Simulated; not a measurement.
# CaTl (Pm-3m): from the cell to its phonons, part 2 of 2

Aim: the vibrations of CaTl (Pm-3m), their spectra, and whether the structure is stable.

DFT PBEsol, scalar-relativistic, plane waves, PAW; PAW set soft_1.

So far. Step 3 (Relaxing to small forces for the phonons): The forces vanish by symmetry and the pressure is -0.001 GPa, within the tolerances set. The cell now holds 27.85 Å³/atom. Step 4 (Zone-centre response): Before it was imposed, the acoustic sum rule was missed by 3.1e-5 eV/Å². Small misses are needed for a sound result but don't prove that mesh and cutoff are converged. The lowest optical mode is real, 135 cm⁻¹. The relaxed cell has a = 3.819 Å (conventional setting).

### Step 5. Phonons on a q mesh

Stability and thermal properties need the whole zone. Linear response on a 4×4×4 q mesh gives force constants as far as a supercell of that size would.

Input file input.yaml:

```yaml
crystal:
  lattice:
    - [3.8189135355, 0.0, 0.0]
    - [0.0, 3.8189135355, 0.0]
    - [0.0, 0.0, 3.8189135355]
  atoms:
    - { symbol: Ca, position: [0.0, 0.0, 0.0] }
    - { symbol: Tl, position: [0.5, 0.5, 0.5] }
kpoints:
  mp_grid: { grid: [12, 12, 12] }
hamiltonian:
  xc: pbesol
  pseudopotentials: { kind: paw, paw: { folder: soft_1 }, xc_functional: pbe }
scf:
  occupations: { method: methfessel_paxton, width: 0.2 }
output:
  eigenvalues: true
phonons:
  method: dfpt
  qmesh: [4, 4, 4]
  temperatures: { t_max: 1000, t_step: 50 }
  qpath:
    path:
      - [[0.0, 0.0, 0.0], [0.0, 0.5, 0.0], [0.5, 0.5, 0.0], [0.0, 0.0, 0.0], [0.5, 0.5, 0.5], [0.0, 0.5, 0.0]]
      - [[0.5, 0.5, 0.5], [0.5, 0.5, 0.0]]
    npoints: 10
```

Command:

```bash
$ dft run input.yaml --threads 4 --pin off --max-ram 10240MiB --backend cpu --events-out ev --progress --plain --runs-dir out
```

Numbers of over 12 decimals in the logs are rounded to 6 here.

The log of the run:

```text
[...]
Crystal: 2 atoms, lattice volume = 55.695 Å³
Basis set: ecut = 420 eV, 1045 PW (Γ), exchange–correlation on 54×54×54 points (8 copies of the dense FFT grid, shifted against one another)
Bands: 16, of which v1, the nominal top of the filled ones, is band 12 counted from 1 (11 counted from 0)
Symmetry: 48 space group operations
k-points: 84 of 1728
[...]
SCF iter   1: F=—  HF=-13093.028737 eV  |F-HF|=—  |Δ(HF+E_count)|=         —  Δρ=4.05e-2  dr2=1.69e0  ethr=3.10e-3  ⟨swp⟩=6.5  Hψ=7566  notcnv=0
[...]
SCF iter  10: F=-13092.402258 eV  HF=-13092.402258 eV  |F-HF|=0.00e0  |Δ(HF+E_count)|=  5.46e-12  S|Δr|=    0.00e0  Δρ=5.63e-8  dr2=1.68e-12  ethr=1.00e-12  ⟨swp⟩=6.0  Hψ=6008  notcnv=0
[...]
SCF 1 converged in 10 iterations: F = -13092.402258 eV  dr2 = 1.68e-12
[...]
phonons: the bands overlap, so this run is a metal and interpolates without the dipole-dipole term. If the crystal is really an insulator or semiconductor, its LO-TO splitting is missing
NSCF: frozen V_eff on 84 k-points
[...]
DFPT response loops at q = (0, 0, 0) (fractional): preconditioner auto → Kerker (q_TF=auto, 2.354 Å⁻¹) (partly filled bands, converged f_vac=0.000); β = 1.00, the filter's whole step (`scf.mixing.beta` (0.50) is not read by the response loops under this deck's `scf.mixing.preconditioner`; to damp them name `kerker` or `kerker_dos`, under which they read `scf.mixing.beta`, and type it under 1.00, their step now; both keys bind the ground state too); Broyden in place of MSR1
[...]
SCF converged after 10 iterations
[...]
Free energy (F): -13092.402258 eV
[...]
Internal energy: -13092.399718 eV  (E = F + TS)
E sigma→0 (E₀):  -13092.401623 eV
Entropy (-TS):   -0.002540 eV (-1.270 meV/atom)
Fermi energy:    9.555658 eV
[...]
--- Band table (eV; the first three rows and the last of 84) ---
  k-point 0: bands = [... 8 lower, -1.7962, 1.0447, 10.8766, 10.8766, 12.6465, 12.6465, 12.6465, 13.7004]
  k-point 1: bands = [... 8 lower, -1.7953, 1.1190, 10.5655, 10.8903, 12.4029, 12.4365, 12.4365, 13.6966]
  k-point 2: bands = [... 8 lower, -1.7928, 1.3386, 9.6238, 10.9287, 12.0729, 12.0729, 12.4154, 13.6863]
  k-point 83: bands = [... 8 lower, -1.6188, 5.3071, 8.1243, 8.1243, 8.1243, 13.4964, 13.4964, 13.4964]
--- Phonons (Γ-DFPT): 2 representative perturbations + reference (Σ response iterations 6) ---
  ASR residual: 3.679e-5 → 0.000e0 eV/Å²; symmetrization residual: 8.654e-6 eV/Å²
  ASR residual per site (eV/Å²): 3.68e-5 1.91e-5
  Γ frequencies (cm⁻¹): 0.00 0.00 0.00 135.46 135.46 135.46
--- Phonons (arbitrary-q DFPT): 10 irreducible q on the 4×4×4 mesh ---
  q = [0.0000, 0.0000, 0.0000] (star 1, of the zone-centre solve; hermiticity 7.65e-6, symmetrization 1.09e-11): -0.00 -0.00 0.00 135.46 135.46 135.46
  q = [0.0000, 0.0000, 0.2500] (star 6, 4 solved perturbations in 1848 linear systems a pass and spin channel, the states on 588 of 1728 k-point pairs; hermiticity 3.70e-6, symmetrization 2.74e-12): 40.61 40.61 48.23 132.99 132.99 151.67
[...]
q = [0.0000, 0.2500, -0.5000] (star 12, 6 solved perturbations on 588 of 1728 k-point pairs; hermiticity 3.74e-6, symmetrization 3.51e-14): 35.84 48.24 56.53 120.87 156.91 170.71
[...]
sum rule: each row above includes the acoustic sum rule's correction from the zone centre's row sums; it moved no ω² by more than (0.50 cm⁻¹)²
  mesh force constants: q→R imaginary residual 3.16e-18; ASR residual 3.679e-5 → 0.000e0 eV/Å²; symmetrization residual 1.776e-15 eV/Å²
  interpolated dispersion: 62 rows × 6 modes
  density of states and harmonic sums: on the 16×16×16 q-mesh, interpolated from the force constants of a 4×4×4 supercell (no non-analytic term)
  largest difference from the sums on the solved wave vectors: F 1.41e-2 eV, S 1.81e-5 and C_V 3.98e-6 eV/K
  zero-point energy: 0.036579 eV/cell   skipped modes (ω ≤ 0): 3   left out of the sums: 1.22e-4 of the cell's modes: C_V's classical limit lies that fraction below 3 k_B per atom; for a crystal, a wire or a layer, F and S can be off by more, and a phonons.interpolated_qmesh denser along its periods is the remedy for the sampling
```

Elapsed: 4 min, on 4 threads of Intel Xeon Platinum 8488C (Sapphire Rapids), shared host; peak memory 2.3 GiB; 15 min of CPU time.

This step gave:

```
sum-rule residual before enforcement                       : 3.68e-5 eV/Å²
lowest frequency on the path                               : 0 cm⁻¹
highest frequency on the path or at a solved wavevector    : 178.1 cm⁻¹
mean frequency                                             : 98.4 cm⁻¹
Debye temperature (second moment)                          : 208 K
logarithmic mean frequency                                 : 82 cm⁻¹
lowest mode on the q mesh (acoustic modes at Γ apart)      : 27.71 cm⁻¹
zero-point energy per atom                                 : 18.29 meV
heat capacity at 300 K                                     : 24.36 J/(mol atoms K)
vibrational entropy at 300 K                               : 48.51 J/(mol atoms K)
edges of the widest gap between branches, on path and mesh : 62.8, 112.3 cm⁻¹
```

Frequencies (cm⁻¹) solved at each irreducible wavevector; negative means imaginary. Frequencies by wavevector, by row:

```
q in reciprocal lattice units  star  mode 1  mode 2  mode 3  mode 4  mode 5  mode 6
                        0 0 0     1       0       0       0   135.5   135.5   135.5
                     0 0 0.25     6    40.6    40.6    48.2     133     133   151.7
                     0 0 -0.5     3    54.2    56.1    56.1   130.3   130.3   175.7
                  0 0.25 0.25    12    29.8    49.2    59.7   127.2   148.5   157.3
                  0 0.25 -0.5    12    35.8    48.2    56.5   120.9   156.9   170.7
                  0 -0.5 -0.5     3    27.7    27.7    57.3   112.3   178.1   178.1
               0.25 0.25 0.25     8    47.9    47.9      55   147.8   153.6   153.6
               0.25 0.25 -0.5    12    30.9    50.8    59.5   149.5   150.1   169.9
               0.25 -0.5 -0.5     6      39      39    62.2   143.9     170     170
               -0.5 -0.5 -0.5     1    45.1    45.1    45.1   161.5   161.5   161.5
```

Interpolated from a 4×4×4 q mesh. The phonon branches at the labelled points (cm⁻¹):

```
    point  branch 1  branch 2  branch 3  branch 4  branch 5  branch 6
        Γ         0         0         0       136       136       136
  halfway        41        41        48       133       133       152
        X        54        56        56       130       130       176
  halfway        36        48        56       121       157       171
        M        28        28        57       112       178       178
  halfway        30        49        60       127       148       157
        Γ         0         0         0       136       136       136
  halfway        48        48        55       148       154       154
        R        45        45        45       162       162       162
  halfway        31        51        60       150       150       170
        X        54        56        56       130       130       176
jump to R        45        45        45       162       162       162
  halfway        39        39        62       144       170       170
        M        28        28        57       112       178       178
```

The phonon branches as a text plot (rows in cm⁻¹):

```
    174 |      ***********                             ***    ***
    167 |     *     **    *                      ******    ***
    160 |    *             ***           **********       *
    152 |   *      *         **        ****        **      **
    145 |  *      *           **     ** *            *       *
    137 |***                   *********              **
    130 |   *******          ***    *                   **    *
    122 |          *      ***                                  *
    115 |           ******                                      *
    108 |
    100 |
     93 |
     85 |
     78 |
     70 |
     63 |                    *         *            *       ****
     56 |    **************** *      ** *         ** ***** *    *
     48 |   ***   **      *  * *    *   ************** ** *
     41 |   *      ***   *    * *      *         **   *    ***
     33 |  *        *** * **** *     **            ***        **
     26 | **          ****    * *  **                           *
     19 | *                    * *
     11 |*                      ** *
      4 |                        **
         Γ      X      M          Γ            R        X|R     M
```

Tetrahedra on a 16×16×16 mesh, mean over bins of 2 cm-1. Interpolated from a 4×4×4 q mesh. Phonon density of states against wavenumber; read off at these points:

```
wavenumber (cm⁻¹)  phonon density of states (1/cm⁻¹/cell)
              1.0                                  1.0e-5
              5.0                                  1.0e-4
             11.0                                 0.00106
             15.0                                 0.00204
             21.0                                 0.00457
             25.0                                 0.00748
             29.0                                  0.0331
             33.0                                  0.0857
             35.0                                  0.0841
             39.0                                  0.0727
             45.0                                  0.0685
             49.0                                  0.0855
             53.0                                  0.0913
             57.0                                   0.209
             59.0                                   0.133
             63.0                                 0.00304
             69.0                                       0
             73.0                                       0
             77.0                                       0
             83.0                                       0
             87.0                                       0
             93.0                                       0
             97.0                                       0
            103.0                                       0
            107.0                                       0
            111.0                                       0
            117.0                                 0.00966
            121.0                                  0.0157
            127.0                                  0.0305
            131.0                                  0.0627
            133.0                                  0.0859
            135.0                                  0.0704
            141.0                                  0.0480
            145.0                                  0.0456
            151.0                                  0.0447
            155.0                                  0.0487
            159.0                                  0.0548
            165.0                                  0.0734
            169.0                                   0.103
            175.0                                  0.0219
            179.0                                       0
```

The partial phonon density of states has structure finer than the step of the table below, so its rows give means over 10 cm⁻¹, whole bins alone (the curve runs from -10 to 193 cm⁻¹). Peaks (cm⁻¹: height): Ca 132.8: 0.0655, 168.6: 0.0849; Tl 56.3: 0.145.

Phonopy on the run's constants, 15x15x15 mesh, Gaussian sigma 2.0 cm-1. Interpolated from a 4×4×4 q mesh. Table of partial phonon density of states by wavenumber; means over each step; values in 1/cm⁻¹/cell:

```
wavenumber (cm⁻¹)       Ca       Tl
                0   1.6e-5   8.0e-5
               10   1.7e-4   8.9e-4
               20   6.5e-4  0.00406
               30  0.00421   0.0450
               40  0.00479   0.0679
               50  0.00311   0.0860
               60   6.6e-4   0.0819
               70   2.0e-7   4.2e-4
               80        0        0
               90        0        0
              100        0        0
              110  0.00156   2.0e-6
              120   0.0150   1.5e-4
              130   0.0492  0.00216
              140   0.0486  0.00277
              150   0.0430  0.00224
              160   0.0568  0.00269
              170   0.0666  0.00324
              180  0.00568   3.6e-4
```

Second derivatives of the energy by pair, one row for each kind of neighbour of each atom listed. Each entry sums the pair over the periodic images of the supercell that the q mesh stands for, and in a polar crystal it holds the long-range dipole part too. Force constants by pair, by row:

```
atom  neighbour  distance (Å)  third of the trace (eV/Å²)  along the pair's line (eV/Å²)
 Ca1     itself             0                       3.225                              –
 Ca1         Tl         3.307                     -0.2701                        -0.9244
 Ca1         Ca         3.819                     -0.1323                        -0.4671
 Ca1         Ca         5.401                      -0.011                         0.0176
 Ca1         Tl         6.333                     -0.0043                        -0.0045
 Ca1         Ca         6.615                     -0.0092                        -0.0229
 Tl2     itself             0                       2.435                              –
 Tl2         Ca         3.307                     -0.2701                        -0.9244
 Tl2         Tl         3.819                       0.026                         0.0935
 Tl2         Tl         5.401                     -0.0119                        -0.0305
 Tl2         Ca         6.333                     -0.0043                        -0.0045
 Tl2         Tl         6.615                      0.0122                          0.012
```

Harmonic thermodynamic functions per atom, from the density of states. Interpolated from a 4×4×4 q mesh. Thermodynamic functions, by row:

```
T (K)  F_vib (meV/atom)  S (J/mol-atom/K)  C_V (J/mol-atom/K)
    0             18.29                 0                   0
   50             16.05             11.13               13.97
  100              6.98             23.25               20.55
  200             -25.9             38.76               23.66
  300            -71.44             48.51               24.36
  400            -125.5             55.56               24.61
  500            -186.1             61.06               24.73
  600            -251.8             65.58               24.79
  700            -321.8              69.4               24.83
  800            -395.5             72.72               24.86
  900            -472.4             75.65               24.87
 1000            -552.2             78.27               24.89
```

Harmonic mean-square displacement, third of the trace. Interpolated from a 4×4×4 q mesh. Mean square displacements, by row:

```
T (K)  Ca1 U_eq (Å²)  Tl2 U_eq (Å²)
    0        0.00323        0.00182
  100        0.00581        0.00647
  300        0.01494         0.0189
  600        0.02938         0.0377
```

Symmetry leaves 10 wavevectors to solve. The lowest mode among them, the acoustic zeros apart, lies at q = (0, -0.5, -0.5) and is real, 27.7 cm⁻¹.

### Step 6. Isotope substitution, element Ca, natural mass 40.078 amu

An isotope changes the mass and not the force constants, so no new electronic calculation is needed; the shifts show which modes move this element.

The same force constants with the mass of Ca changed from 40.078 to 47.953 u (phonopy, no LO-TO term). Both lists are sorted by frequency; levels can cross, so a row need not hold one and the same mode. Modes under 3 cm⁻¹ are left out. Isotope shifts, by row:

```
          q  rank  natural mass (cm⁻¹)  changed mass (cm⁻¹)
      0 0 0     4                135.5                125.8
      0 0 0     5                135.5                125.8
      0 0 0     6                135.5                125.8
   0 0 0.25     1                40.61                40.25
   0 0 0.25     2                40.61                40.25
   0 0 0.25     3                48.23                47.95
   0 0 0.25     4                  133                122.7
   0 0 0.25     5                  133                122.7
   0 0 0.25     6                151.7                139.5
   0 0 -0.5     1                54.17                54.17
   0 0 -0.5     2                56.08                56.08
   0 0 -0.5     3                56.08                56.08
   0 0 -0.5     4                130.3                119.1
   0 0 -0.5     5                130.3                119.1
   0 0 -0.5     6                175.7                160.6
0 0.25 0.25     1                29.81                 29.5
0 0.25 0.25     2                49.21                48.95
0 0.25 0.25     3                59.69                59.67
0 0.25 0.25     4                127.2                116.9
0 0.25 0.25     5                148.5                135.8
0 0.25 0.25     6                157.3                145.3
```

A mode of this element alone would shift by -8.58 %. The highest zone-centre frequency without the field goes from 135.5 to 125.8 cm⁻¹ (-7.1 %). The product of the frequency ratios over all optical modes at Γ is 0.801; the product rule, (m/m′)^(3k/2) (M′/M)^(3/2) with k = 1 such atoms and M the mass of the cell, gives 0.801.

### Step 7. Another isotope, element Tl, natural mass 204.38 amu

The same for Tl, from 204.38 to 202.97 u.

A mode of this element alone would shift by +0.35 %. The highest zone-centre frequency without the field goes from 135.5 to 135.5 cm⁻¹ (+0.1 %). The product of the frequency ratios over all optical modes at Γ is 1.002; the product rule, (m/m′)^(3k/2) (M′/M)^(3/2) with k = 1 such atoms and M the mass of the cell, gives 1.002.

### Step 8. Summary of results

```
space group after relaxation (within 0.01 Å)            : Pm-3m
volume per atom                                         : 27.8 Å³
electronic character                                    : no gap on this mesh
highest optical mode at the zone centre (no LO-TO term) : 135 cm⁻¹
lowest optical zone-centre mode                         : 135 cm⁻¹
lowest mode on the q mesh (acoustic modes at Γ apart)   : 27.7 cm⁻¹
highest frequency on the path or at a solved wavevector : 178 cm⁻¹
zero-point energy per atom                              : 18.3 meV
heat capacity at 300 K                                  : 24.4 J/(mol atoms K)
vibrational entropy at 300 K                            : 48.5 J/(mol atoms K)
Debye temperature (second moment)                       : 208 K
imaginary modes on the 4×4×4 q mesh                     : none
```

What this shows: The structure is a minimum as far as tested: no mode is imaginary at the 10 irreducible wavevectors of the 4×4×4 mesh, and the softest away from the acoustic zeros lies at 28 cm⁻¹. The optical modes at Γ form one degenerate level at 135 cm⁻¹. The highest mode in this list at Γ, 135.5 cm⁻¹, is mostly motion of Ca (84 % of the kinetic energy). On the path and the mesh, the widest gap between branches runs from 63 to 112 cm⁻¹. With no gap, or one that is small against the smearing, the frequencies hang on the k mesh and the smearing, most of all near Kohn anomalies. The phonon runs are without spin polarisation, although the cell has an odd electron count. Spin-orbit coupling is left out, which can matter for the heavy elements here. The PAW files were made for PBE and serve the other functionals too. These are harmonic frequencies at zero temperature: anharmonic shifts, linewidths and thermal expansion are left out.

[Logs are printed without paths, hosts, clocks, repeated set-up lines and the standing remarks that a program may print on its own settings, such as how far it seeks lower states.]

[Hosts, paths, dates, database ids (printed as entryN), source tags and the programs' standing remarks are cut or masked in the printed files.]
